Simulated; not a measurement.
# Monolayer NdI2: surface electronic structure

Aim: the bands that angle-resolved photoemission would see on monolayer NdI2, and the vacuum level. Spin–orbit coupling is left out of the bands unless a step names it.

Main program and level: unnamed code; DFT, LDA+U, plane-wave PAW, default files, scalar-relativistic.

In doubt: a part-filled 4f shell, where there is one, can sit in one of many states, so energies may not be the lowest and differences between runs may mislead; derivatives with an open 4f shell can jump between states, which bears on forces and vibrations.

**1. Starting point**

The structure is tetragonal, space group I4/mmm (No. 139). The conventional cell has a = 3.885 Å, b = 3.885 Å, c = 14.573 Å, α = 90.00°, β = 90.00°, γ = 90.00°. Nearest to Nd lie 8 I at 3.33 Å. I has 4 Nd at 3.33 Å nearest. Farther neighbours and most contacts between anions are not listed.

**2. The crystal that the slab is cut from**

The crystal itself, as given and without relaxation, is the reference for what the surface changes.

input.yaml

```yaml
crystal:
  lattice:
    - [-1.942339976, 1.942339976, 7.286382463]
    - [1.942339976, -1.942339976, 7.286382463]
    - [1.942339976, 1.942339976, -7.286382463]
  atoms:
    - { symbol: Nd, position: [0.0, 0.0, 0.0], spin: 3.0 }
    - { symbol: I, position: [0.37042194, 0.37042194, 0.0] }
    - { symbol: I, position: [0.62957806, 0.62957806, 0.0] }
magnetization:
  spin_polarized: true
kpoints:
  mp_grid: { grid: [14, 14, 14] }
scf:
  occupations: { method: fermi_dirac, width: 0.05 }
  n_extra_bands: 12
hamiltonian:
  xc: lda
  pseudopotentials: { kind: paw }
  hubbard: [{ species: Nd, l: f, u_eff: 6 }]
output:
  forces: true
  stress: true
  efg: { contact_densities: true }
  dos:
    projected: true
    de: 0.05
    e_range: [-30, 12]
    nscf_kmesh: { grid: [20, 20, 20] }
```

Launch:

```sh
dft run input.yaml --threads 4 --pin off --max-ram 12288MiB --backend cpu --events-out ev --progress --plain --runs-dir out
```

Numbers of over 12 decimals in the logs are rounded to 6 here.

What it wrote:

```text
basis.fft_grid_basis auto: the FFT boxes are laid along the combinations [[1, 0, 1], [0, 1, 1], [0, 0, 1]] of the cell's own vectors, 3.885, 3.885 and 7.787 Å long. The dense box has 27×27×54 points. Along the cell's own vectors, as sized, it would have 54×54×54, 4.00 times as many. Of the 16 symmetry operations that the crystal satisfies within crystal.symmetry.tolerance (time reversal apart; of a slab, those that k [...]
Nd: projections on atomic orbitals take those of the free atom [Kr 4d10] 4f4 5s2 5p6 5d0 6s2, of charge +0.00 (hamiltonian.pseudopotentials.projection_atoms); the dataset's partial waves leave at most 1.1e-3 of an orbital's norm unspanned inside its sphere
I: projections on atomic orbitals take those of the free atom [Kr] 4d10 5s2 5p5, of charge +0.00 (hamiltonian.pseudopotentials.projection_atoms); the dataset's partial waves leave at most 9.4e-6 of an orbital's norm unspanned inside its sphere
scf.n_extra_bands = 12 over 24 filled bands (N_el = 48.0): the run solves 36 bands
I, Nd: output.efg is read without spin–orbit coupling, which moves field gradients at and beside such atoms by some per cent and up to a factor of two; PAW files take it under magnetization.noncollinear and magnetization.spin_orbit
Engine: dft, x86_64-unknown-linux-gnu
Pseudopotentials: kind: paw
Pseudopotential: Nd, paw, valence charge 14, recommended cutoff 420 eV (normal), Nd.paw
Pseudopotential: I, paw, valence charge 17, recommended cutoff 420 eV (normal), I.paw
Functional definition: SPW92
  exchange = slater_x
  correlation = pw_c
Crystal: 3 atoms, lattice volume = 109.957 Å³
Basis set: ecut = 420 eV, 2141 PW (Γ), FFT grids on a1+a3, a2+a3, a3
Bands: 37, of which v1, the nominal top of the filled ones, is band 24 counted from 1 (23 counted from 0)
Symmetry: 16 space group operations
Space group: I4/mmm (ITA 139), of the structure as read, at distance tolerance 4.8e-5 Å
Magnetic group: BNS 139.531 (UNI 1191), of the structure as read, at distance tolerance 4.8e-5 Å
k-points: 244 of 2744
Non-local potential: Nd, projectors of the file, l = 0: 3, l = 1: 2, l = 2: 2, l = 3: 3
Non-local potential: I, projectors of the file, l = 0: 2, l = 1: 2, l = 2: 2, l = 3: 2
PAW form: soft (Blöchl's): semilocal exchange-correlation on the pseudo side does not see the compensation charge
PAW frozen core: Nd, regenerated for the run's functional, and the local potential with it (the file was generated under x = pbe(κ = 0.804, μ = 0.219515), c = pbe(β = 0.066725))
PAW frozen core: I, regenerated for the run's functional, and the local potential with it (the file was generated under x = pbe(κ = 0.804, μ = 0.219515), c = pbe(β = 0.066725))
PAW one-centre angular grid: Nd, 590 points (default); XC on 64 Gauss nodes
PAW one-centre angular grid: I, 590 points (default); XC on 64 Gauss nodes
[...]
SCF iter   1: F=—  HF=-21858.821689 eV  |F-HF|=—  |Δ(HF+E_count)|=         —  Δρ=1.95e-2 (↑1.95e-2 ↓9.29e-5)  dr2=5.22e-2  dr2_m=9.59e-2  M=4.000 μB ∫|m|=4.123 μB  ethr=2.08e-6  ⟨swp⟩=10.0  Hψ=386285  notcnv=0  defer=2889
iteration 1: the SCF starts in the orbital order of the open f shells that the search before it chose, by its bands or by converging an SCF in each of two, with that order's moments; the next order that was found lies 472 meV higher
preconditioner: auto → Kerker (q_TF=auto, 2.376 Å⁻¹)  [metal: Δε(μ)=0.001 eV  Ē_g=11.806 eV  σ=0.050 eV  W_gap=0.01  n_scr=24 (ndim 8)  ℏωp=18.1 eV  f_vac=0.090  D(μ)=2.57/eV (n_scr^D=12)]
spin=Collinear: Kerker preconditioning applied to the charge; magnetization (m = ρ↑ − ρ↓) channel mixes plain (no charge-response kernel on spin).
SCF iter   2: F=—  HF=-21858.825616 eV  |F-HF|=—  |Δ(HF+E_count)|=   3.93e-3  Δρ=1.19e-3 (↑1.19e-3 ↓4.53e-4)  dr2=3.64e-3  dr2_m=2.58e-4  M=4.000 μB ∫|m|=4.128 μB  β_m=0.30  ethr=2.08e-6  ⟨swp⟩=4.3  Hψ=153872  notcnv=0
preconditioner: auto → Resta (q_TF=auto, 2.376 Å⁻¹)  ε∞=3.1  [insulator: Δε(μ)=0.146 eV  Ē_g=12.554 eV  σ=0.050 eV  W_gap=0.56  n_scr=24 (ndim 8)  ℏωp=18.1 eV  f_vac=0.093  D(μ)=0.06/eV (n_scr^D=0)  ε∞_Penn≈3.1]
spin=Collinear: Resta preconditioning applied to the charge; magnetization (m = ρ↑ − ρ↓) channel mixes plain (no charge-response kernel on spin).
SCF iter   3: F=—  HF=-21858.824268 eV  |F-HF|=—  |Δ(HF+E_count)|=   1.35e-3  Δρ=4.73e-4 (↑4.73e-4 ↓2.65e-4)  dr2=8.68e-4  dr2_m=4.10e-5  M=4.000 μB ∫|m|=4.128 μB  β_m=0.40  ethr=2.08e-6  ⟨swp⟩=2.6  Hψ=93556  notcnv=0  defer=115
SCF iter   4: F=—  HF=-21858.823970 eV  |F-HF|=—  |Δ(HF+E_count)|=         —  Δρ=9.82e-5 (↑6.57e-5 ↓9.82e-5)  dr2=2.46e-5  dr2_m=4.10e-6  M=4.000 μB ∫|m|=4.128 μB  β_m=0.40  ethr=1.81e-6  ⟨swp⟩=2.3  Hψ=92101  notcnv=0  defer=147
Mixer restart at iter 4: flushing history
SCF iter   5: F=—  HF=-21858.823969 eV  |F-HF|=—  |Δ(HF+E_count)|=   2.49e-7  Δρ=6.05e-5 (↑5.46e-5 ↓6.05e-5)  dr2=6.93e-6  dr2_m=2.29e-6  M=4.000 μB ∫|m|=4.128 μB  β_m=0.65  ethr=5.12e-8  ⟨swp⟩=1.8  Hψ=65097  notcnv=0  defer=146
SCF iter   6: F=—  HF=-21858.823979 eV  |F-HF|=—  |Δ(HF+E_count)|=   9.30e-6  Δρ=4.12e-5 (↑4.12e-5 ↓7.21e-6)  dr2=1.31e-6  dr2_m=4.79e-7  M=4.000 μB ∫|m|=4.128 μB  β_m=0.85  ethr=1.44e-8  ⟨swp⟩=2.4  Hψ=77835  notcnv=0  defer=146
SCF iter   7: F=—  HF=-21858.823981 eV  |F-HF|=—  |Δ(HF+E_count)|=   1.80e-6  Δρ=2.59e-5 (↑2.59e-5 ↓8.32e-6)  dr2=1.21e-6  dr2_m=1.60e-7  M=4.000 μB ∫|m|=4.128 μB  β_m=0.71  ethr=2.73e-9  ⟨swp⟩=2.4  Hψ=77103  notcnv=0  defer=142
SCF iter   8: F=—  HF=-21858.823980 eV  |F-HF|=—  |Δ(HF+E_count)|=   7.02e-7  Δρ=3.08e-6 (↑3.08e-6 ↓2.50e-6)  dr2=2.20e-8  dr2_m=2.52e-9  M=4.000 μB ∫|m|=4.128 μB  β_m=0.84  ethr=2.08e-10  ⟨swp⟩=6.2  Hψ=264169  notcnv=0
SCF iter   9: F=-21858.823980 eV  HF=-21858.823980 eV  |F-HF|=2.23e-8  |Δ(HF+E_count)|=   1.26e-8  Δρ=2.61e-6 (↑2.61e-6 ↓5.83e-7)  dr2=5.73e-9  dr2_m=1.57e-9  M=4.000 μB ∫|m|=4.128 μB  ethr=4.59e-11  ⟨swp⟩=2.4  Hψ=156599  notcnv=0
SCF 1 converged in 9 iterations: F = -21858.823980 eV  dr2 = 5.73e-9
[...]
NSCF: frozen V_eff on 2112 k-points
WARN: projection on atomic orbitals: k-points taken up at once cut from 4 to 1, because with 4 the step behind the band solve would hold 9.53 GiB, which leaves less of the 9.60 GiB that the run is held to free than the plan keeps spare. No result changes, only that step's time; the quickstart says how the count is chosen, under Runs that do not fit in memory. More memory leaves room for more at once. The budget is te [...]
```

Wall time 6.1 min (4 threads of Intel Xeon Platinum 8488C (Sapphire Rapids), shared host); peak memory 9.6 GiB.

The column dr2 measures how far the density is from self-consistency, as an energy; F and HF (Harris–Foulkes) agree once it is small.

The run was cut off at the time limit after its SCF cycle had converged; no result of it is taken.

**3. Relaxing the atoms**

System of this step: NdI2. The cell holds 3 atoms: 2 I and 1 Nd. Cell: a = 3.885 Å, b = 3.885 Å, c = 18.777 Å, α = 90.0°, β = 90.0°, γ = 90.0°. It derives from NdI2. How the cell was made: sheets cut from a layered crystal; 1 sheet. Regions: L1, 1 atom (1 I); L2, 1 atom (1 Nd); L3, 1 atom (1 I). Vacuum lies along c.

Levels and vacuum steps follow bond lengths, so the atoms are relaxed first. A dispersion term is on. Its parameters are those fitted for PBE, a rough choice beside LDA, which binds strongly by itself.

input.yaml

```yaml
crystal:
  lattice:
    - [3.884679952, 0.0, 0.0]
    - [0.0, 3.884679952, 0.0]
    - [0.0, 0.0, 18.7766212159]
  atoms:
    - { symbol: I, position: [0.0, 0.0, 0.600567114] }
    - { symbol: Nd, position: [0.5, 0.5, 0.5], spin: 3.0 }
    - { symbol: I, position: [0.0, 0.0, 0.399432886] }
magnetization:
  spin_polarized: true
kpoints:
  mp_grid: { grid: [8, 8, 1] }
scf:
  occupations: { method: fermi_dirac, width: 0.05 }
  n_extra_bands: 8
hamiltonian:
  xc: lda
  pseudopotentials: { kind: paw }
  dispersion: d3bj
  hubbard: [{ species: Nd, l: f, u_eff: 6 }]
output:
  forces: true
  write_potential: true
  volumetric_format: []
relax:
  f_tol: 0.03
  max_steps: 45
```

What it wrote:

```text
Warning: the engine holds no damping parameters fitted to this dispersion correction and functional, so the run takes those fitted to pbe (hamiltonian.dispersion, under Limitations)
[...]
Crystal: 3 atoms, lattice volume = 283.353 Å³
Basis set: ecut = 420 eV, 5607 PW (Γ)
Bands: 32, of which v1, the nominal top of the filled ones, is band 24 counted from 1 (23 counted from 0)
Symmetry: 16 space group operations
[...]
k-points: 15 of 64
[...]
Starting moments: Σ|m| = 3 μB on 1 of 3 sites
[...]
SCF iter   1: F=—  HF=-21854.932063 eV  |F-HF|=—  |Δ(HF+E_count)|=         —  Δρ=9.79e-2 (↑9.79e-2 ↓5.42e-2)  dr2=8.10e0  dr2_m=1.49e1  M=4.001 μB ∫|m|=4.622 μB  β_m=1.00  ethr=3.10e-3  ⟨swp⟩=9.0  Hψ=4751  notcnv=0
[...]
SCF iter   8: F=—  HF=-21859.038025 eV  |F-HF|=—  |Δ(HF+E_count)|=   1.66e-1  Δρ=4.63e-3 (↑4.63e-3 ↓8.41e-4)  dr2=7.05e-2  dr2_m=1.19e-2  M=3.998 μB ∫|m|=4.138 μB  β_m=0.30  ethr=2.24e-4  ⟨swp⟩=3.8  Hψ=1367  notcnv=0  defer=85
[...]
spin-set hold released at iteration 8 (site moments contracting): the magnetisation degrees of freedom join the quasi-Newton model from the next iteration; the mixer history was flushed
SCF iter   9: F=—  HF=-21859.108764 eV  |F-HF|=—  |Δ(HF+E_count)|=   7.07e-2  Δρ=9.57e-4 (↑9.57e-4 ↓3.77e-4)  dr2=3.86e-3  dr2_m=7.11e-4  M=3.984 μB ∫|m|=4.110 μB  β_m=0.39  ethr=1.47e-4  ⟨swp⟩=5.1  Hψ=1984  notcnv=0  defer=87
[...]
SCF iter  17: F=-21859.189922 eV  HF=-21859.189922 eV  |F-HF|=2.12e-9  |Δ(HF+E_count)|=   1.55e-9  Δρ=1.02e-6 (↑1.02e-6 ↓2.51e-7)  dr2=2.71e-9  dr2_m=7.00e-10  M=4.000 μB ∫|m|=4.133 μB  ethr=8.22e-11  ⟨swp⟩=7.3  Hψ=5834  notcnv=0
SCF 1 converged in 17 iterations: F = -21859.189922 eV  dr2 = 2.71e-9
[...]
relax step   1: F+E_penalty+E_count = -21859.18992196 eV  Δ(F+E_penalty+E_count) = +0.000e0 eV  max|allowed force component| = 1.330e-1 eV/Å  Δτ_max = 0.0000 Å  (17 SCF iters, dr2 threshold 2.25e-5 eV, accepted)
[...]
Starting moments: Σ|m| = 3 μB on 1 of 3 sites; this step starts from the density that it was given
[...]
iter 1 solved again at ethr=9.84e-6 eV; its pass at ethr=3.10e-3 eV (dr2=4.73e-3 eV) is discarded
[...]
SCF iter   6: F=-21859.192218 eV  HF=-21859.192217 eV  |F-HF|=9.93e-8  |Δ(HF+E_count)|=   5.48e-7  Δρ=3.10e-6 (↑3.10e-6 ↓2.42e-6)  dr2=8.26e-8  dr2_m=2.70e-9  M=3.999 μB ∫|m|=4.130 μB  ethr=2.30e-9  ⟨swp⟩=9.7  Hψ=7071  notcnv=0
SCF 2 converged in 6 iterations: F = -21859.192218 eV  dr2 = 8.26e-8
relax step   2: F+E_penalty+E_count = -21859.19221755 eV  Δ(F+E_penalty+E_count) = -2.296e-3 eV  max|allowed force component| = 8.144e-2 eV/Å  Δτ_max = 0.0415 Å  (6 SCF iters, dr2 threshold 1.11e-6 eV, accepted)
SCF iter   1: F=—  HF=-21859.193812 eV  |F-HF|=—  |Δ(HF+E_count)|=         —  Δρ=2.45e-4 (↑2.45e-4 ↓1.49e-4)  dr2=7.17e-4  dr2_m=2.31e-5  M=3.999 μB ∫|m|=4.131 μB  β_m=0.30  ethr=1.50e-5  ⟨swp⟩=3.9  Hψ=2278  notcnv=0  defer=63
[...]
SCF iter   6: F=-21859.193449 eV  HF=-21859.193449 eV  |F-HF|=7.20e-9  |Δ(HF+E_count)|=   1.10e-7  Δρ=7.08e-7 (↑7.08e-7 ↓6.33e-7)  dr2=8.90e-9  dr2_m=6.48e-11  M=3.999 μB ∫|m|=4.132 μB  ethr=2.08e-10  ⟨swp⟩=8.4  Hψ=6493  notcnv=0
SCF 3 converged in 6 iterations: F = -21859.193449 eV  dr2 = 8.90e-9
relax step   3: F+E_penalty+E_count = -21859.19344866 eV  Δ(F+E_penalty+E_count) = -1.231e-3 eV  max|allowed force component| = 1.389e-3 eV/Å  Δτ_max = 0.0155 Å  (6 SCF iters, accepted)
NSCF: frozen V_eff on 15 k-points
the band table was solved once a step of the walk had ended and its energy, with any forces and stress, was formed, with the checks that follow a solve (5436 applications of the Hamiltonian). They found nothing against the state; the energy, forces and stress were not computed again (output.eigenvalues in the input reference)
WARN: The output density's exchange-correlation potential varies sharply where the density is thin. Do not read a vacuum level from v_tot or v_xc, or from such a field of the output density. On a cell that repeats whose density bears no net charge and no dipole along the vacuum's axis use v_es (v_loc + v_h of the components); under efield.dipole_correction with no amplitude use v_es + v_field, which holds any externa [...]
SCF converged after 6 iterations
Magnetization: 3.9994 μB (25.9997 up, 22.0003 down)
Absolute magnetization: 4.1316 μB (∫|ρ↑−ρ↓|, with the PAW one-centre terms)
[...]
Per-site moments (μB) at R_I (Å): [(-0.023437, 1.368958), (3.852312, 1.368958), (-0.023437, 1.368958)]
Free energy (F): -21859.193449 eV
[...]
Internal energy: -21859.189828 eV  (E = F + TS)
E sigma→0 (E₀):  -21859.191639 eV
Entropy (-TS):   -0.003620 eV (-1.207 meV/atom)
Fermi energy:    0.544039 eV
[...]
--- Forces (eV/Å), atoms counted from 1 ---
  atom   1  I      0.00000000     0.00000000    -0.00138883
  atom   2  Nd     0.00000000    -0.00000000     0.00000000
  atom   3  I      0.00000000     0.00000000     0.00138883
  max |Σ_I F_I| component: 3.16e-30 eV/Å
--- Band table (eV; the first three rows and the last of 30) ---
  k-point 0 ↑: bands = [... 20 lower, -1.7664, -1.7664, -0.8979, -0.8979, 0.1520, 0.4406, 0.4406, 2.1272, ... 4 higher]
  k-point 1 ↑: bands = [... 20 lower, -1.7739, -1.6962, -0.9671, -0.9120, 0.0450, 0.4265, 0.7957, 2.3986, ... 4 higher]
  k-point 2 ↑: bands = [... 20 lower, -1.8014, -1.4569, -1.0125, -0.9444, 0.0028, 0.3921, 1.1382, 3.0569, ... 4 higher]
  k-point 14 ↓: bands = [... 20 lower, -3.3779, -1.2951, 2.1210, 4.4814, 4.5032, 4.5032, 5.2647, 5.6391, ... 4 higher]
Occupation matrices written to <dir>
--- The result so far, ahead of a search for a lower minimum behind the relaxation; the run's own can be another ---
--- Relaxed structure (3 steps of the walk, 3 accepted, 0 SCFs on fresh bases) ---
  F+E_penalty+E_count = -21859.19344866 eV   max|allowed force component| = 1.389e-3 eV/Å
  atoms:
    - { symbol: I, position: [0, 0, 0.599184] }
    - { symbol: Nd, position: [0.5, 0.5, 0.5] }
    - { symbol: I, position: [0, 0, 0.400816] }
--- Search for a lower minimum behind the relaxation: the rows below count on from the relaxation's ---
SCF iter   1: F=—  HF=-21854.961115 eV  |F-HF|=—  |Δ(HF+E_count)|=         —  Δρ=9.78e-2 (↑9.78e-2 ↓5.42e-2)  dr2=8.18e0  dr2_m=1.49e1  M=4.000 μB ∫|m|=4.626 μB  β_m=1.00  ethr=3.10e-3  ⟨swp⟩=9.2  Hψ=4769  notcnv=0
[...]
SCF iter  18: F=-21859.193449 eV  HF=-21859.193449 eV  |F-HF|=0.00e0  |Δ(HF+E_count)|=  6.18e-10  Δρ=1.35e-7 (↑1.35e-7 ↓4.86e-8)  dr2=3.78e-11  dr2_m=1.44e-11  M=3.999 μB ∫|m|=4.132 μB  ethr=8.65e-12  ⟨swp⟩=1.8  Hψ=2451  notcnv=0
SCF 1 converged in 18 iterations: F = -21859.193449 eV  dr2 = 3.78e-11
Symmetry: 8 space group operations
k-points: 25 of 64
[...]
SCF iter   4: F=-21859.193456 eV  HF=-21859.193456 eV  |F-HF|=4.43e-9  |Δ(HF+E_count)|=   4.14e-7  Δρ=9.36e-7 (↑9.36e-7 ↓3.71e-7)  dr2=5.81e-9  dr2_m=4.90e-10  M=3.999 μB ∫|m|=4.131 μB  ethr=2.08e-10  ⟨swp⟩=2.0  Hψ=4139  notcnv=0
WARN: a single-point calculation of the run's input, under the relaxation's own `scf.mixing.negative_modes` where the relaxation goes by `scf.lower_state_search: light` itself or types `scf.max_iter`, was made at the relaxed geometry, from the atoms, in 22 SCF iterations in all. It converged -0.0 meV from the relaxation's final energy, with moments (-0.02, 3.85, -0.02 Bohr magnetons, atom by atom), which does not cou [...]
SCF converged after 6 iterations
Magnetization: 3.9994 μB (25.9997 up, 22.0003 down)
Absolute magnetization: 4.1316 μB (∫|ρ↑−ρ↓|, with the PAW one-centre terms)
[...]
Per-site moments (μB) at R_I (Å): [(-0.023437, 1.368958), (3.852312, 1.368958), (-0.023437, 1.368958)]
Free energy (F): -21859.193449 eV
[...]
Internal energy: -21859.189828 eV  (E = F + TS)
E sigma→0 (E₀):  -21859.191639 eV
Entropy (-TS):   -0.003620 eV (-1.207 meV/atom)
Fermi energy:    0.544039 eV
[...]
--- Forces (eV/Å), atoms counted from 1 ---
  atom   1  I      0.00000000     0.00000000    -0.00138883
  atom   2  Nd     0.00000000    -0.00000000     0.00000000
  atom   3  I      0.00000000     0.00000000     0.00138883
  max |Σ_I F_I| component: 3.16e-30 eV/Å
--- Band table (eV; the first three rows and the last of 30) ---
  k-point 0 ↑: bands = [... 20 lower, -1.7664, -1.7664, -0.8979, -0.8979, 0.1520, 0.4406, 0.4406, 2.1272, ... 4 higher]
  k-point 1 ↑: bands = [... 20 lower, -1.7739, -1.6962, -0.9671, -0.9120, 0.0450, 0.4265, 0.7957, 2.3986, ... 4 higher]
  k-point 2 ↑: bands = [... 20 lower, -1.8014, -1.4569, -1.0125, -0.9444, 0.0028, 0.3921, 1.1382, 3.0569, ... 4 higher]
  k-point 14 ↓: bands = [... 20 lower, -3.3779, -1.2951, 2.1210, 4.4814, 4.5032, 4.5032, 5.2647, 5.6391, ... 4 higher]
--- Relaxed structure (3 steps of the walk, 3 accepted, 0 SCFs on fresh bases) ---
  F+E_penalty+E_count = -21859.19344866 eV   max|allowed force component| = 1.389e-3 eV/Å
  atoms:
    - { symbol: I, position: [0, 0, 0.599184] }
    - { symbol: Nd, position: [0.5, 0.5, 0.5] }
    - { symbol: I, position: [0, 0, 0.400816] }
```

Run time: 34 s. Hardware: 4 threads; peak memory 1.4 GiB.

Step by step:

```csv
step,energy less that of the first step (eV),largest force component (eV/Å)
1,0.0000,0.1330
2,-0.0023,0.0814
3,-0.0035,0.0014
3,-0.0035,0.0014
```

The atoms that moved most (Å):

```csv
atom,dx,dy,dz,length
I3,0.000,0.000,0.026,0.026
I1,0.000,0.000,-0.026,0.026
```

The relaxed structure:

```cif
data_structure
_symmetry_space_group_name_H-M 'P 1'
_symmetry_Int_Tables_number 1
_cell_length_a 3.8847
_cell_length_b 3.8847
_cell_length_c 18.7766
_cell_angle_alpha 90.000
_cell_angle_beta 90.000
_cell_angle_gamma 90.000
_cell_volume 283.35
loop_
_atom_site_label
_atom_site_type_symbol
_atom_site_fract_x
_atom_site_fract_y
_atom_site_fract_z
_atom_site_occupancy
I1 I 0.00000 0.00000 0.59918 1
Nd2 Nd 0.50000 0.50000 0.50000 1
I3 I 0.00000 0.00000 0.40082 1
```

Numbers from this step:

```
free energy               : -21859.1934 eV
energy at zero smearing   : -21859.1916 eV
smearing term TS          : 0.003620 eV
Fermi energy              : 0.5440 eV
magnetization             : 3.999 μB
absolute magnetization    : 4.132 μB
site moments              : -0.02344, 3.852, -0.02344 μB
symmetry operations       : 16
work function, upper face : 4.663 eV
work function, lower face : 4.663 eV
```

The relaxation ends 1.2 meV an atom lower, with a largest force component of 0.0014 eV/Å.

(Part 1 of 4 ends here.)

[Logs are printed without paths, hosts, clocks, repeated set-up lines and the standing remarks that a program may print on its own settings, such as how far it seeks lower states.]

[Hosts, paths, dates, database ids (printed as entryN), source tags and the programs' standing remarks are cut or masked in the printed files.]

[Maps of the electrostatic potential energy from the program leave out the sawtooth potential of an applied field or a dipole correction, so their vacuum need not be flat; work functions include it.]
